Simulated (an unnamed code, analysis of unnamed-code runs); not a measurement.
## Where F_O puts its levels in the gap of SiO2 (P3_121)

Wanted: the transition levels of a substitutional impurity in SiO2 (P3_121), from a cell of 72 host atoms with 1 O taken out and 1 F put in.

Main program and level: unnamed code; place-levels on PBE runs: charge-transition levels and formation energies with image-charge correction and potential alignment at the atomic sites; PAW set soft_1.

### Step 1. Set-up

The cell holds 72 atoms: 24 Si, 47 O and 1 F. Its edges and angles: a = 10.042 Å, b = 10.042 Å, c = 11.019 Å, α = 90.0°, β = 90.0°, γ = 120.0°. It derives from SiO2 (space group P3_121). Nearest the centre at fractional (0.293, 0.421, 0.564): F14 at 0.00 Å, Si10 at 1.63 Å, Si30 at 1.63 Å, O9 at 2.63 Å, O35 at 2.65 Å, O34 at 2.65 Å, O16 at 2.65 Å, O4 at 2.68 Å.

As a file:

```xyz
72
Lattice="10.0416 0.0000 0.0000 -5.0208 8.6963 0.0000 0.0000 0.0000 11.0185" Properties=species:S:1:pos:R:3 pbc="T T T"
Si    1.3143    2.2764    0.0000
Si   -1.1961    2.0718    3.6728
Si    2.3923    0.0000    1.8364
O     0.2443    1.8021    4.3769
O     0.8276    3.6586    0.7041
O    -1.0719    3.2356    2.5405
O     1.4385    1.1126    1.1323
O     3.3380    0.6895    2.9687
O     2.7547    2.5461    4.8051
Si    1.3143    2.2764    5.5093
Si   -1.1961    2.0718    9.1821
Si    2.3923    0.0000    7.3457
O     0.2443    1.8021    9.8862
F     0.8276    3.6586    6.2134
O    -1.0719    3.2356    8.0498
O     1.4385    1.1126    6.6416
O     3.3380    0.6895    8.4780
O     2.7547    2.5461   10.3144
Si   -1.1961    6.6245    0.0000
Si   -3.7065    6.4199    3.6728
Si   -0.1181    4.3481    1.8364
O    -2.2661    6.1502    4.3769
O    -1.6828    8.0068    0.7041
O    -3.5823    7.5837    2.5405
O    -1.0719    5.4607    1.1323
O     0.8276    5.0376    2.9687
O     0.2443    6.8942    4.8051
Si   -1.1961    6.6245    5.5093
Si   -3.7065    6.4199    9.1821
Si   -0.1181    4.3481    7.3457
O    -2.2661    6.1502    9.8862
O    -1.6828    8.0068    6.2134
O    -3.5823    7.5837    8.0498
O    -1.0719    5.4607    6.6416
O     0.8276    5.0376    8.4780
O     0.2443    6.8942   10.3144
Si    6.3351    2.2764    0.0000
Si    3.8247    2.0718    3.6728
Si    7.4131    0.0000    1.8364
O     5.2651    1.8021    4.3769
O     5.8484    3.6586    0.7041
O     3.9489    3.2356    2.5405
O     6.4593    1.1126    1.1323
O     8.3588    0.6895    2.9687
O     7.7755    2.5461    4.8051
Si    6.3351    2.2764    5.5093
Si    3.8247    2.0718    9.1821
Si    7.4131    0.0000    7.3457
O     5.2651    1.8021    9.8862
O     5.8484    3.6586    6.2134
O     3.9489    3.2356    8.0498
O     6.4593    1.1126    6.6416
O     8.3588    0.6895    8.4780
O     7.7755    2.5461   10.3144
Si    3.8247    6.6245    0.0000
Si    1.3143    6.4199    3.6728
Si    4.9027    4.3481    1.8364
O     2.7547    6.1502    4.3769
O     3.3380    8.0068    0.7041
O     1.4385    7.5837    2.5405
O     3.9489    5.4607    1.1323
O     5.8484    5.0376    2.9687
O     5.2651    6.8942    4.8051
Si    3.8247    6.6245    5.5093
Si    1.3143    6.4199    9.1821
Si    4.9027    4.3481    7.3457
O     2.7547    6.1502    9.8862
O     3.3380    8.0068    6.2134
O     1.4385    7.5837    8.0498
O     3.9489    5.4607    6.6416
O     5.8484    5.0376    8.4780
O     5.2651    6.8942   10.3144
```

The host's dielectric constants go in as inputs: (2.49, 2.49, 2.52) for the electrons alone, (4.64, 4.64, 4.86) with the ions, computed on the host (DFPT, PBEsol, on the r2SCAN cell), and a cell off the functional's own equilibrium shifts the ionic part.

The cell's shortest repeat is 10.0 Å.

### Step 2. What was run first

A transition level is the Fermi level at which two charge states cost the same, so each charge needs its own total energy, at its own relaxed structure.

Each atom starts 0.05 Å or so off its site in a random direction. Forces are taken at the zone centre alone. The cell holds 1 electron fewer than the neutral one, with a uniform background that keeps it neutral on the whole.

The sampling was tested on the host first: at the k-points planned (1x1x1 Gamma-centred) its energy lies 0.001 eV an atom from the dense-mesh value, under the bound of 0.02 eV set for this test; that bounds the host's error, not the defect's.

One state's input; the others differ in charge, spin, start and seed, and in occupations where the table says so.

qp1.relax_smeared/input.yaml

```yaml
crystal:
  lattice:
    - [5.02080606, 0.0, 0.0]
    - [-2.51040303, 4.34814559, 0.0]
    - [0.0, 0.0, 5.50925012]
  atoms:
    - { symbol: Si, position: [0.52352922, 0.52352922, 0.0] }
    - { symbol: Si, position: [0.0, 0.47647078, 0.66666667] }
    - { symbol: Si, position: [0.47647078, 0.0, 0.33333333] }
    - { symbol: O, position: [0.2558748, 0.41444797, 0.79447018] }
    - { symbol: O, position: [0.58555203, 0.84142683, 0.12780351] }
    - { symbol: O, position: [0.15857317, 0.7441252, 0.46113685] }
    - { symbol: O, position: [0.41444797, 0.2558748, 0.20552982] }
    - { symbol: O, position: [0.7441252, 0.15857317, 0.53886315] }
    - { symbol: O, position: [0.84142683, 0.58555203, 0.87219649] }
  supercell: [2, 2, 2]
  defects: [{ substitution: { at: 13, symbol: F } }]
total_charge: 1
basis:
  ecutwfc: 420
  xc_grid: 2
hamiltonian:
  xc: pbe
  pseudopotentials: { kind: paw, paw: { folder: soft_1 } }
kpoints:
  mp_grid: { grid: [1, 1, 1] }
scf:
  occupations: { method: fermi_dirac, width: 0.01 }
  max_iter: 80
output:
  forces: true
  charged_corrections: { epsilon: [2.49, 2.49, 2.52], static_epsilon: [4.64, 4.64, 4.86] }
relax:
  f_tol: 0.01
  max_steps: 80
  random_displacement: { amplitude: 0.05, seed: 3008 }
checkpoint:
  write: "../qp1.relax_smeared.run"
  compress: false
  write_wavefunctions: true
  write_every: 100000
```

Command:

```bash
$ dft run input.yaml --threads 4 --pin off --max-ram 7536MiB --backend cpu --events-out ev --progress --plain --runs-dir out
```

The run of this state that the levels use, under PBE:

qp1.point/input.yaml

```yaml
crystal:
  checkpoint: "../qp1.relax_smeared.run"
  host: checkpoint
total_charge: 1
basis:
  ecutwfc: 420
  xc_grid: 2
hamiltonian:
  xc: pbe
  pseudopotentials: { kind: paw, paw: { folder: soft_1 } }
kpoints:
  mp_grid: { grid: [1, 1, 1] }
scf:
  occupations: { method: fermi_dirac, width: 0.01 }
  max_iter: 80
output:
  forces: true
  eigenvalues: true
  charged_corrections:
    epsilon: [2.49, 2.49, 2.52]
    static_epsilon: [4.64, 4.64, 4.86]
    defect_position: [0.292776, 0.420713, 0.563902]
  eigenstates: { localisation: true }
  populations: true
  band_densities: [{ bands: [v1, v1] }, { bands: [c1, c1] }]
  write_density: true
  write_potential: true
  volumetric_format: npy
  elf: true
checkpoint:
  read: "../qp1.relax_smeared.run"
  write: "../qp1.point.run"
  compress: false
  write_wavefunctions: false
  write_every: 100000
```

Relaxations under PBE at the zone centre alone; times on 4 threads of Arm Neoverse V2, shared host:

| charge | moment (μB) | occupations | outcome | steps | largest displacement against the far atoms (Å) | time |
| --- | --- | --- | --- | --- | --- | --- |
| 0 | 1 | fermi-dirac | converged | 15 | 0.81 | 2.6 min |
| +1 | 0 | fermi-dirac | converged | 7 | 0.17 | 37 s |

Single points under PBE at the zone centre alone; times on 4 threads of Arm Neoverse V2, shared host:

| charge | moment (μB) | occupations | outcome | time |
| --- | --- | --- | --- | --- |
| 0 | 1 | fermi-dirac | converged | 16 s |
| +1 | 0 | fermi-dirac | converged | 5.4 s |

Distances (Å) from F14 to the nearest atoms after relaxation with PBE:

| charge | moment (μB) | 1. | 2. | 3. | 4. | 5. | 6. |
| --- | --- | --- | --- | --- | --- | --- | --- |
| 0 | 1 | Si 1.61 | O 2.48 | Si 2.60 | O 2.63 | O 2.70 | O 3.04 |
| +1 | 0 | Si 1.77 | Si 1.80 | O 2.60 | O 2.61 | O 2.62 | O 2.63 |

### Step 3. place-levels, PBE

A charged cell interacts with its images and the background, and its potential has another zero than the host's. place-levels removes the first by a point-charge model, screened by the static dielectric constant since the ions have relaxed around the charge, and the second by comparing potentials at atoms far from the defect.

The host is a run of the defect-free crystal in the same cutoffs, grids and k-points, so that basis and sampling errors cancel in part in the differences. Its band edges come from a run of the primitive cell that searches the zone for them. The host is run in a cell of 18 atoms on a matching mesh. Chemical potentials are energies per atom of O (O2 molecule) and F (F2 molecule), run with the same functional and cutoff.

levels.point.yaml

```yaml
host:
  run: host.point.run
  levels_from: { run: edges.point.run }
states: [q0_M1.point.run, qp1.point.run]
geometry_from:
  q0_M1.point.run: q0_M1.relax_smeared.run
  qp1.point.run: qp1.relax_smeared.run
  host.point.run: host.relax.run
chemical_potentials:
  O:
    energy: -564.975157
    dataset: <sha256 of the dataset>
  F:
    energy: -805.600386
    dataset: "<sha256 of the dataset>"
epsilon: [2.49, 2.49, 2.52]
static_epsilon: [4.64, 4.64, 4.86]
vertical:
  - { from: qp1.point.run, to: qp1.point_neutral.run }
```

Command:

```bash
$ dft place-levels levels.point.yaml -- --threads 4 --pin off --max-ram 7536MiB
```

Numbers of over 12 decimals in the logs are rounded to 6 here.

The program printed:

```text
[... repeated set-up lines and file paths are left out, and long positions are rounded to six places ...]
(+1/0) 4.191 eV above the valence edge, 1.493 eV under the conduction edge
formation energy of charge +1: -1.361 eV with the Fermi level at the valence edge
formation energy of charge 0: +2.830 eV with the Fermi level at the valence edge
vertical +1 to 0: no energy, since no alignment is typed
  the change from vertical[0].from (qp1.point.run) to vertical[0].to (qp1.point_neutral.run): by its potential at epsilon [2.49, 2.49, 2.52] it stands at 0.253 0.377 0.590, with an rms radius of about 4.9 Å (2.4 2.9 3.2 Å across the planes of the cell's [...]
  edges by pbe of host.levels_from (edges.point.run), its mesh sampled to repeats of 27.55 Å (the valence edge +0.013 eV and the conduction edge -0.000 eV from those of the host's own run), gap 5.684 eV; the host is sampled to repeats of 10.04 Å
  the defect's cells are sampled to repeats of 10.04 Å, like sampling
  charge +1: -42822.0309 eV with its correction of +0.397 eV, at epsilon [4.64, 4.64, 4.86], aligned at sites: -0.0428 eV, mean over 36 atomic sites at or beyond 5.02 Å from the defect at [0.2928, 0.4207, 0.5639], with -0.000053 for the charge's moments and [...]
  charge 0: +0.000 eV for its dipole among its images, +0.000 omitted
  of states[1] (qp1.point.run): it parts from the run at its places by a charge that spreads by about 2.9 Å along one vector (1.5 Å or more is wide), by its potential at epsilon [2.49, 2.49, 2.52], taken for that of held ions (one typed too small widens it), [...]
  of states[0] (q0_M1.point.run): its only k-point is the zone centre, where a defect's energies can be off by tenths of an eV or more: see "From the zone centre to a mesh" in the quickstart; [...]
  of vertical[0].from (qp1.point.run): its only k-point is the zone centre, where a defect's energies can be off by tenths of an eV or more: see "From the zone centre to a mesh" in the quickstart; [...]
  of vertical[0].to (qp1.point_neutral.run): its only k-point is the zone centre, where a defect's energies can be off by tenths of an eV or more: see "From the zone centre to a mesh" in the quickstart; [...]
```

Run time: 0.19 s. Hardware: 4 threads of Arm Neoverse V2, shared host.

Levels between the charges placed, in eV above the valence top:

|  | gap (eV) | (+1/0) |
| --- | --- | --- |
| PBE | 5.68 | 4.19 |

Corrections by state:

| charge | moment (μB) | image terms and alignment (eV) | band filling (eV) | ε used | over the lowest of its charge, as the program ranks them, band filling apart (eV) |
| --- | --- | --- | --- | --- | --- |
| +1 | 0.0 | 0.397 | - | principal values (4.64, 4.64, 4.86) | 0.000 |
| 0 | 1.0 | 0.000 | - | - | 0.000 |

The charged structures listed were also run neutral, and place-levels reads from each pair, by the potential or the spins, how wide the charge is by which they differ; that can be the carrier of either run.

| charge | rms radius (Å) | spread where it is widest against the cell (Å) | wide from (Å) | reading |
| --- | --- | --- | --- | --- |
| +1 | 4.9 | 2.86 | 1.51 | wide |

The neutral runs of these pairs need not share the spin of the lowest neutral state, and very wide values only mean spread over the cell.

From the program's caveats on the states, each cut to its opening words:

- charge +1: it parts from the run at its places by a charge that spreads by about 2.9 Å along one vector (1.5 Å or more is wide), by its potential at epsilon [2.49, 2.49, [...]
- charge +1, 0 (1 μB): its only k-point is the zone centre, where a defect's energies can be off by tenths of an eV or more
- charge +1: its displacements don't fall off away from the defect: farther atoms stand 0.02 Å off the host's places
- charge 0 (1 μB): its displacements don't fall off away from the defect: farther atoms stand 0.063 Å off the host's places
- charge 0 (1 μB): flagged: stability check not made

Chemical potentials of the elements' reference phases, run alike. Formation energies (elemental references), with the Fermi level at the valence top and at the conduction bottom (gap 5.68 eV):

| charge | at valence top (eV) | at conduction bottom (eV) | correction included (eV) |
| --- | --- | --- | --- |
| +1 | -1.36 | 4.32 | 0.40 |
| 0 | 2.83 | 2.83 | 0.00 |

(Fermi level (eV), lowest formation energy (eV)): (0.00, -1.36), (0.52, -0.85), (1.03, -0.33), (1.55, 0.19), (2.07, 0.70), (2.58, 1.22), (3.10, 1.74), (3.62, 2.26), (4.14, 2.77), (4.65, 2.83), (5.17, 2.83), (5.68, 2.83)

### Step 4. Outcome

```yaml
gap_of_the_host: 5.68 eV (PBE)
level_plus_1_over_0: 4.19 eV above the valence top
lowest_of_the_charges_placed_just_above_the_valence_top_0p02_ev: +1
lowest_of_the_charges_placed_just_below_the_conduction_bottom_0p02_ev: 0
lowest_formation_energy_at_mid_gap_of_the_charges_run_elemental_references: 1.48 eV
```

Of the charges placed (0 and +1), the lowest changes at 4.19 eV (+1/0) above the valence top, in a gap of 5.68 eV. Charges above +1 and below 0 were not placed, so these runs say nothing of levels that involve them. States placed: +1 at 0 μB; 0 at 1 μB. Other spin states or structures, where not listed, weren't placed. At charge 0 the atom put in ends up to 0.8 Å from its starting place, so the name tells the start alone and the levels can join different sites. F is taken at its element; compounds, which aren't counted here, bound the chemical potentials and would shift these formation energies. Limits: sampling at the zone centre alone can move energies of charged and open-shell states by tenths of an eV or more in cells of this size; PBE makes the gap too small and tends to spread out bound carriers; where a gas molecule sets a chemical potential or the host's formation energy, its binding is uncorrected.

[Logs are printed without paths, hosts, clocks, repeated set-up lines and the standing remarks that a program may print on its own settings, such as how far it seeks lower states.]

[Hosts, paths, dates, database ids (printed as entryN), source tags and the programs' standing remarks are cut or masked in the printed files.]

[Where a table of states has a column of steps, it counts the stored structures, which are thinned; the runs took as many ionic steps or more.]

[A defect's name tells the site on which it was built; relaxed atoms can leave that site.]

[For some hosts the program warned that the k-mesh of the response run may be too coarse for force constants and the static dielectric constant; such warnings are not shown here.]
